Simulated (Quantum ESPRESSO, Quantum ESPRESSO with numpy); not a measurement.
## What limits the mobility in MgO2

Estimate the carrier mobilities of MgO2 from masses, dielectric constants, phonons and deformation potentials. The cell was relaxed beforehand at this level; its volume lies 3.6 % under that of the starting entry.

Main program and level: Quantum ESPRESSO 7.5; DFT PBEsol, scalar-relativistic, plane waves, PseudoDojo stringent norm-conserving pseudopotentials.

Most raw output is cut from this account.

## 1. The structure

The structure is trigonal, space group R-3m (No. 166). The conventional cell has a = 3.169 Å, b = 3.169 Å, c = 10.370 Å, α = 90.00°, β = 90.00°, γ = 120.00°. Nearest to Mg lie 6 O at 2.08 Å. Nearest to O lie 1 O at 1.47 Å and 3 Mg at 2.08 Å. Farther neighbours and most contacts between anions are not listed.

## 2. Ground state

The self-consistent density of the unstrained cell, on which its band runs build.

scf.in

```
 &control
    calculation='scf',
    prefix='x',
    outdir='./tmp',
    pseudo_dir='./pseudo',
    tprnfor=.true.,
    tstress=.true.,
 /
 &system
    ibrav=0,
    nat=3,
    ntyp=2,
    ecutwfc=92.0,
    occupations='fixed',
    nbnd=13,
 /
 &electrons
    conv_thr=1.0d-12,
    mixing_beta=0.7,
    electron_maxstep=100,
 /
ATOMIC_SPECIES
 Mg     24.3050  Mg.upf
 O      15.9990  O.upf
CELL_PARAMETERS angstrom
     1.584393517    0.914750024    3.456714107
    -1.584393517    0.914750024    3.456714107
     0.000000000   -1.829500047    3.456714107
ATOMIC_POSITIONS crystal
 Mg     0.000000000   0.000000000   0.000000000
 O      0.429122485   0.429122485   0.429122485
 O      0.570877515   0.570877515   0.570877515
K_POINTS automatic
 9 9 9 0 0 0
```

Run with:

```console
$ OMP_NUM_THREADS=1 mpirun -n 4 pw.x -nk 4 -in scf.in > scf.out
```

It took 16 s on 4 MPI ranks of Arm Neoverse V2, shared host; peak memory 0.08 GiB; 65 s of CPU time.

Numbers from this step:

```yaml
free_energy: -2512.4055 eV
energy_per_atom: -837.4685 eV
volume_per_atom: 10.02 Å³
pressure: -0.005333 GPa
gap_on_the_ground_state_mesh: 2.490 eV
```

At this level the gap is 2.49 eV on the k-mesh of the self-consistent run, which can miss the band edges.

## 3. Effective masses

Central differences along 13 directions give the curvature at each extremum. Two step lengths are used, which the caption names.

bands.in

```
 &control
  verbosity = 'high'
    calculation='bands',
    prefix='x',
    outdir='./tmp',
    pseudo_dir='./pseudo',
 /
 &system
  nbnd = 20
    ibrav=0,
    nat=3,
    ntyp=2,
    ecutwfc=92.0,
    occupations='fixed',
 /
 &electrons
  diago_full_acc = .true.
  diago_thr_init = 1.0d-9
    conv_thr=1.0d-12,
    mixing_beta=0.7,
    electron_maxstep=100,
 /
ATOMIC_SPECIES
 Mg     24.3050  Mg.upf
 O      15.9990  O.upf
CELL_PARAMETERS angstrom
     1.584393517    0.914750024    3.456714107
    -1.584393517    0.914750024    3.456714107
     0.000000000   -1.829500047    3.456714107
ATOMIC_POSITIONS crystal
 Mg     0.000000000   0.000000000   0.000000000
 O      0.429122485   0.429122485   0.429122485
 O      0.570877515   0.570877515   0.570877515
K_POINTS crystal
 106
  -0.500000000 -0.500000000 -0.500000000 1
  -0.489913438 -0.510086562 -0.500000000 1
  -0.494176520 -0.494176520 -0.511646959 1
  -0.477993875 -0.477993875 -0.477993875 1
  -0.488749901 -0.503014455 -0.508235644 1
  -0.496985545 -0.511250099 -0.491764356 1
  -0.477307043 -0.491571596 -0.484439319 1
  -0.508428404 -0.522692957 -0.515560681 1
      [... 98 more points cut here ...]
```

Run with:

```console
$ OMP_NUM_THREADS=1 mpirun -n 4 pw.x -nk 4 -in bands.in > bands.out
```

Run time: 12 s. Hardware: 4 MPI ranks; peak memory 0.08 GiB.

This step gave:

```
gap                             : 2.418 eV
least direct gap at the extrema : 2.418 eV
```

Principal masses from central differences at 0.008 and 0.03 1/Å; none where several bands meet, where no mass tensor could be fitted or where the gap at the point is too small for a parabola; 0.04 and 0.08 1/Å away from Γ, extrapolated to zero step, since the plane-wave count jumps with k. Band extrema:

| band | point | k1 | k2 | k3 | valleys in the zone | degeneracy | E - E_VBM (eV) | direct gap there (eV) | m1 (m_e) | m2 (m_e) | m3 (m_e) | DOS mass of one valley (m_e) | conductivity mass (m_e) | non-parabolicity (1/eV) |
| --- | --- | --- | --- | --- | --- | --- | --- | --- | --- | --- | --- | --- | --- | --- |
| conduction | T | -0.5 | -0.5 | 0.5 | 1 | 1 | 2.418 | 2.418 | 0.714 | 0.95 | 0.95 | 0.864 | 0.856 | - |
| valence | T | -0.5 | -0.5 | 0.5 | 1 | 2 | 0 | 2.418 | - | - | - | - | - | - |

The refined gap is 2.418 eV, 72 meV under the value on the ground-state mesh, which misses an extremum.

## 4. Deformation potentials

Levels of different cells share no zero. Differences between bands need none; single edges are taken against the potential at the nuclei and a deep semicore band.

This step: DFT PBEsol, scalar-relativistic, plane waves, PseudoDojo stringent norm-conserving pseudopotentials (Quantum ESPRESSO with numpy post-processing).

This step gave:

| Property | Result |
| --- | --- |
| modulus for uniform scaling (Voigt) | 134.7 GPa |
| conduction volume potential | -1.475 eV, from the deepest semicore band |
| valence volume potential | 3.327 eV, from the deepest semicore band |
| longitudinal constants | 191.8, 191.8, 374 GPa, along x, y and z of the run's Cartesian frame, ions relaxed |
| effective acoustic potentials | 6.93, 3.92 eV, electrons and holes, as the scattering model takes them: the volume part, with a shear part where a uniaxial potential or b and d were obtained; below cubic symmetry the r.m.s. over the strain directions that were run, each counted once |
| bulk modulus | 127.8 GPa |
| volume deformation potential of the gap | -4.802 eV, dE_gap/dlnV |
| pressure coefficient of the gap | 24.9 meV/GPa |

Central differences at +-0.01; hydro per unit volume strain; mean over a degenerate set; potential at the nuclei: smooth potential under a Gaussian of 0.2 Å, mean over atoms; neither reference gives absolute potentials. Deformation, by row:

| strain | band | point | kx (Å⁻¹) | ky (Å⁻¹) | kz (Å⁻¹) | dE/d(strain), from the electrostatic potential at the nuclei (eV) | the same from the deepest semicore band (eV) | lowest branch less the mean (eV) | highest branch less the mean (eV) |
| --- | --- | --- | --- | --- | --- | --- | --- | --- | --- |
| hydro | conduction | T | 0 | 0 | -0.909 | -4.293 | -1.475 | - | - |
| hydro | valence | T | 0 | 0 | -0.909 | 0.508 | 3.327 | 0 | 0 |
| xx | conduction | T | 0 | 0 | -0.909 | -0.526 | 2.5 | - | - |
| xx | valence | T | 0 | 0 | -0.909 | 0.241 | 3.266 | -2.874 | 2.874 |
| zz | conduction | T | 0 | 0 | -0.909 | -11.88 | -9.471 | - | - |
| zz | valence | T | 0 | 0 | -0.909 | 1.023 | 3.428 | 0 | 0 |

One per cent more volume, by uniform scaling, moves the gap of 2.42 eV by -48 meV.

## 5. Linear response at Γ

The response to fields and displacements at Γ gives ε∞, the Born charges and the optical modes.

This step: DFT PBEsol, scalar-relativistic, plane waves, PseudoDojo stringent norm-conserving pseudopotentials (Quantum ESPRESSO 7.5).

ph.in

```
phonons
 &inputph
    prefix='x',
    outdir='./tmp',
    fildyn='g.dyn',
    tr2_ph=1.0d-16,
    epsil=.true.,
 /
0.000000000 0.000000000 0.000000000
```

scf.in is that of step 2.

Run with:

```console
$ OMP_NUM_THREADS=1 mpirun -n 4 ph.x -nk 4 -in ph.in > ph.out
```

Wall time 8.6 min (4 MPI ranks); peak memory 0.14 GiB; 34 min of CPU time.

ε∞:

```
2.82 0.00 0.00
0.00 2.82 0.00
0.00 0.00 4.06
```

Born charge (rows field, columns displacement), before the sum rule (e), principal values of the symmetric part by kind of site:

```csv
atom,atoms with these values,low,middle,high,mean
Mg1,1,2.03,2.03,2.07,2.04
O2,2,-1.03,-1.01,-1.01,-1.02
```

In full for O2:

```
-1.01  0.00  0.00
 0.00 -1.01  0.00
 0.00  0.00 -1.03
```

Normalised displacements of the dynamical-matrix file; no sum rule. Modes at Γ, with each element's share of the kinetic energy (negative means imaginary):

```
mode  frequency (cm⁻¹)     symmetry  Mg %  O %
   1             -13.1   E_u L_3' I    43   57
   2             -13.1   E_u L_3' I    43   57
   3              20.6  A_2u L_2' I    43   57
   4             304.0    E_g L_3 R     0  100
   5             304.0    E_g L_3 R     0  100
   6             376.8  A_2u L_2' I    57   43
   7             408.9   E_u L_3' I    57   43
   8             408.9   E_u L_3' I    57   43
   9             944.8   A_1g L_1 R     0  100
```

Displacements in mode 2 (-13.1 cm⁻¹), the largest set to 1:
```
Mg1  0.00 -1.00  0.00
O2   0.00 -1.00  0.00
O3   0.00 -1.00  0.00
```

Displacements in mode 9 (944.8 cm⁻¹), the largest set to 1:
```
Mg1  0.00  0.00  0.00
O2   0.00  0.00 -1.00
O3   0.00  0.00  1.00
```

The three lowest modes stand at up to 21 cm⁻¹ in size, where pure translations would give zero.

## 6. dynmat.x

The dynamical matrix is diagonalised with the sum rule, and the modes' dipoles give the ionic part of the static constant.

dynmat.in

```
 &input
    fildyn='g.dyn',
    asr='simple',
    fileig='dynmat.eig',
    lperm=.true.,
 /
```

Run with:

```console
$ dynmat.x -in dynmat.in > dynmat.out
```

Wall time 0.45 s (1 thread); peak memory 0.14 GiB.

Unit eigenvectors of the mass-weighted matrix after the sum rule; no LO-TO term. Modes at Γ, with each element's share of the kinetic energy:

```
mode  frequency (cm⁻¹)     symmetry  Mg %  O %
   1               0.0   E_u L_3' I    43   57
   2               0.0   E_u L_3' I    43   57
   3               0.0  A_2u L_2' I    43   57
   4             303.9    E_g L_3 R     0  100
   5             303.9    E_g L_3 R     0  100
   6             376.0  A_2u L_2' I    57   43
   7             409.1   E_u L_3' I    57   43
   8             409.1   E_u L_3' I    57   43
   9             944.8   A_1g L_1 R     0  100
```

Displacements in mode 5 (303.9 cm⁻¹), the largest set to 1:
```
Mg1  0.00  0.00  0.00
O2   0.13  1.00  0.00
O3  -0.13 -1.00  0.00
```

Displacements in mode 8 (409.1 cm⁻¹), the largest set to 1:
```
Mg1  0.04  1.00  0.00
O2  -0.03 -0.76  0.00
O3  -0.03 -0.76  0.00
```

Each mode apart, no LO-TO term. Lines of the infrared spectrum (strongest = 100):

```csv
position (cm⁻¹),lines merged,label,"IR intensity, relative"
304,2,E_g L_3 R,0.0
376,1,A_2u L_2' I,52
409,2,E_u L_3' I,100
945,1,A_1g L_1 R,0.0
```

ε₀ (ions relaxed, fixed cell):

```
5.73 0.00 0.00
0.00 5.73 0.00
0.00 0.00 7.64
```

The highest mode in this list at Γ, 944.8 cm⁻¹, is mostly motion of O (100 % of the kinetic energy). The strongest infrared line lies at 409 cm⁻¹ (E_u L_3' I), followed by 376 (A_2u L_2' I).

## 7. Zone-centre modes with the field of longitudinal waves

dynmat.in

```
 &input
    fildyn='g.dyn',
    asr='simple',
    fileig='dynmat.eig',
    q(1)=1.0,
    q(2)=0.0,
    q(3)=0.0,
 /
```

Run with:

```console
$ dynmat.x -in dynmat.in > dynmat.out
```

It took 0.45 s on 1 thread; peak memory 0.14 GiB.

## 8. Zone-centre modes with the field of longitudinal waves

dynmat.in

```
 &input
    fildyn='g.dyn',
    asr='simple',
    fileig='dynmat.eig',
    q(1)=0.0,
    q(2)=0.0,
    q(3)=1.0,
 /
```

Run with:

```console
$ dynmat.x -in dynmat.in > dynmat.out
```

Run time: 0.45 s. Hardware: 1 thread; peak memory 0.14 GiB.

## 9. Polaron and mobility models

The masses and dielectric data now enter closed formulas: Feynman's polaron for polar coupling, and, with the potentials and the stiffness, relaxation times for acoustic, polar and impurity scattering.

This step: DFT PBEsol, scalar-relativistic, plane waves, PseudoDojo stringent norm-conserving pseudopotentials (Quantum ESPRESSO with numpy post-processing).

Parabolic valleys; elastic rates added, polar scattering with in-scattering (Rode's ladder). Electrons at 300 K, model:

| n = N_ionised (cm^-3) | mobility (cm²/Vs) | \|S\| (uV/K) | conductivity (S/cm) | power factor (uW/cm K²) |
| --- | --- | --- | --- | --- |
| 1.00e15 | 55.2 | 1019 | 0.00884 | 0.00917 |
| 1.00e16 | 54 | 821 | 0.0866 | 0.0584 |
| 1.00e17 | 48.7 | 627 | 0.78 | 0.307 |
| 1.00e18 | 34.7 | 440 | 5.55 | 1.07 |
| 1.00e19 | 21.6 | 251 | 34.5 | 2.18 |
| 1.00e20 | 14.6 | 97 | 234 | 2.19 |

Isotropic Froehlich model, one effective LO mode; binding, v, w, mass and radius near 0 K, while the mobility takes v and w at 300 K. Polarons, by row:

```
 carrier  Froehlich alpha  alpha hw (meV)  Feynman binding energy (meV)     v     w  model mass v²/w² (band masses)  radius (Å)  Hellwarth mobility at 300 K (cm²/Vs)
electron                2             136                           141   3.2  2.67                            1.44        14.2                                  18.9
    hole             4.33             295                           318  3.75  2.24                            2.81        4.14                                  1.91
```

300 K, model. Mobility, electron, mobility against carriers:

```
carriers (cm^-3)  mobility, electron, mobility (cm²/Vs)
          1.0e15                                   55.2
          1.0e16                                     54
          1.0e17                                   48.7
          1.0e18                                   34.7
          1.0e19                                   21.6
          1.0e20                                   14.6
```

Models at n = N_ionised = 1e16 cm^-3; no intervalley or optical deformation scattering. Electron mobility against temperature; values in cm²/Vs:

| temperature (K) | Hellwarth polaron | acoustic | polar optical | impurity | total |
| --- | --- | --- | --- | --- | --- |
| 100 | 1530 | 2430 | 15700 | 2550 | 860 |
| 150 | 156 | 1320 | 1120 | 4090 | 438 |
| 200 | 52.9 | 858 | 284 | 5790 | 186 |
| 300 | 18.9 | 467 | 64.4 | 9530 | 54 |
| 400 | 11.6 | 304 | 29.1 | 13700 | 26 |
| 500 | 8.74 | 217 | 18 | 18100 | 16.4 |
| 700 | 6.35 | 131 | 10.6 | 27900 | 9.71 |

Models at n = N_ionised = 1e16 cm^-3; no intervalley or optical deformation scattering. Hole mobility, Hellwarth polaron against temperature:

| temperature (K) | hole mobility, Hellwarth polaron (cm²/Vs) |
| --- | --- |
| 100 | 157 |
| 150 | 16.2 |
| 200 | 5.43 |
| 300 | 1.91 |
| 400 | 1.18 |
| 500 | 0.913 |
| 700 | 0.706 |

Formulas: α = (e²/4πε₀ħ)(1/ε∞ − 1/ε₀)√(m/2ħω) with the density-of-states mass of one valley; Feynman's variational v and w at temperature (Ōsaka), with Hellwarth's mobility on the conductivity mass; acoustic rate ∝ D² kT g(E)/C; Brooks–Herring impurities; elastic rates added at each energy, and the polar term solved with its in-scattering on Rode's ladder of energies E ± ħω; hydrogenic level 13.6 eV · m/ε₀² on the conductivity mass. The relaxation-time rows were computed again from the same inputs, since a first pass had left out the in-scattering and read low.

The models took:

| Quantity | Value |
| --- | --- |
| masses from | DFT PBEsol, scalar-relativistic, plane waves, PseudoDojo stringent norm-conserving pseudopotentials  |
| coupling from | DFT PBEsol, scalar-relativistic, plane waves, PseudoDojo stringent norm-conserving pseudopotentials  |
| ε∞ | 3.233  |
| ε static | 6.364  |
| LO energy | 68.12 meV, effective (Hellwarth-Biaggio B) |
| longitudinal modulus | 252.5 GPa |
| potential reference | deepest semicore band  |
| electron DOS mass | 0.864 m_e, one valley and band |
| electron conductivity mass | 0.856 m_e |
| electron valleys or bands | 1  |
| electron deformation potential | 6.93 eV (0.5 at least) |
| hole DOS mass | 4.06 m_e, one valley and band |
| hole conductivity mass | 2.02 m_e |
| hole valleys or bands | 2  |

## 10. What came out

| Quantity | Value |
| --- | --- |
| electron polaron | α = 2, binding 141 meV, Hellwarth mobility (polar modes) 18.9 cm²/Vs at 300 K |
| hole polaron | α = 4.33, binding 318 meV, Hellwarth mobility (polar modes) 1.91 cm²/Vs at 300 K |
| electron mobility, model, 300 K, 1e17 cm⁻³ | 48.7 cm²/Vs |

The relaxation-time mobilities include in-scattering, computed again from the inputs after a first pass without it. Both carriers couple with intermediate strength, and form large polarons of raised mass. No relaxation-time mobility is given for the hole: its polar coupling is too strong for a scattering picture. The continuum model cannot tell whether a carrier traps itself on a few atoms, as holes do in many halides and oxides. Two models stand side by side: the polaron model dresses the carrier and counts polar modes alone, while the relaxation-time model keeps the bare mass and adds acoustic and impurity scattering, so their mobilities need not agree. Hellwarth's formula also reads low where kT is well under the phonon energy, by about 3kT/2ħω. For electrons at 300 K and 1e16 cm⁻³ the polar optical scattering limits the model's mobility. The pressure coefficient in the table follows from the strain along each axis, since pressure strains this cell unevenly. These are closed-form models on parabolic, isotropic bands, good for trends. They leave out intervalley, optical deformation and piezoelectric scattering, so where polar coupling is weak the mobilities can be several times too high, for holes up to ten times. Semilocal functionals usually give gaps that are too small, and light masses that are too light along with them. Below cubic symmetry pressure strains the axes unequally, so the pressure coefficient is built from the potentials along the axes and differs from −a/B.

[Launcher and loader lines and one remark on files are left out of these logs.]

[Logs are printed without paths, hosts, clocks, repeated set-up lines and the standing remarks that a program may print on its own settings, such as how far it seeks lower states.]

[Hosts, paths, dates, database ids (printed as entryN), source tags and the programs' standing remarks are cut or masked in the printed files.]
